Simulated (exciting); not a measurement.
Two BSE runs for the O K edge of PbO (Litharge), space group P4/nmm. Run A: exciting, all-electron LAPW+lo, PBE, exchange and screened direct term (singlet BSE), 4×4×3 shifted k points, 28 conduction bands, |G+q| up to 3 bohr⁻¹, full RPA screening with nempty = 55, Lorentzian half width 0.45 eV. Run B differs in one setting: k mesh, kernel cutoff, basis, band set, screening or width.

Energy from the Kohn–Sham onset, core level to the lowest empty state found on the meshes used; one zero for both, scaled to A's maximum:

```tsv
E (eV)	A	B
-4.5	0.01	0.04
-4.0	0.02	0.05
-3.5	0.02	0.05
-3.0	0.02	0.06
-2.5	0.03	0.08
-2.0	0.04	0.10
-1.5	0.05	0.13
-1.0	0.08	0.18
-0.5	0.14	0.25
0.0	0.30	0.34
0.5	0.69	0.44
1.0	1.00	0.51
1.5	0.77	0.50
2.0	0.48	0.45
2.5	0.35	0.40
3.0	0.34	0.37
3.5	0.38	0.36
4.0	0.38	0.35
4.5	0.40	0.35
5.0	0.46	0.34
5.5	0.43	0.31
6.0	0.27	0.27
6.5	0.18	0.23
7.0	0.16	0.19
7.5	0.14	0.17
8.0	0.10	0.15
8.5	0.09	0.14
9.0	0.10	0.14
9.5	0.11	0.15
10.0	0.12	0.15
10.5	0.17	0.17
11.0	0.21	0.18
11.5	0.21	0.18
12.0	0.21	0.18
12.5	0.16	0.18
13.0	0.17	0.19
13.5	0.22	0.20
14.0	0.27	0.21
14.5	0.26	0.21
15.0	0.27	0.21
15.5	0.23	0.20
16.0	0.20	0.18
16.5	0.17	0.16
17.0	0.13	0.14
17.5	0.10	0.12
18.0	0.08	0.11
18.5	0.07	0.10
19.0	0.10	0.10
```

The database entry behind the starting cell differs from later determinations by our own check (an axis about 0.4 % long against later determinations), so it need not match the best structure at ambient conditions.

Which is the likeliest?

The half width (eV) from 0.45 to 1.35. Against run A the r.m.s. difference is 33 %. The highest maximum lies at 1.1 eV (0.51), against 1.0 eV (1.00). Only the width of each line changes; the area stays. A table step wider than the lines misses their tops. Other settings could leave a like mark; this is the change that was made.

Measured cost of this study's runs, whether or not they are used above (exciting, PBE, LAPW, PbO, 4 atoms, k-mesh 4×4×3), on shared hosts:

| run | empty bands | hardware | runs | wall time |
| --- | --- | --- | --- | --- |
| SCF | – | 2 MPI ranks of Arm Neoverse V2 | 2 | 40 to 48 s each |
| core-level BSE | 28 | 2 MPI ranks of Arm Neoverse V2 | 1 | 18 min |
| core-level BSE, from stored matrix elements | 28 | 2 threads of Arm Neoverse V2 | 1 | 21 s |

Each time is that of one step. Some steps read the files of earlier runs, which need not all be listed here.

[Banner, clock and machine lines of the logs are left out without a mark of their own.]

[Logs are printed without paths, hosts, clocks, repeated set-up lines and the standing remarks that a program may print on its own settings, such as how far it seeks lower states.]

[Hosts, paths, dates, database ids (printed as entryN), source tags and the programs' standing remarks are cut or masked in the printed files.]
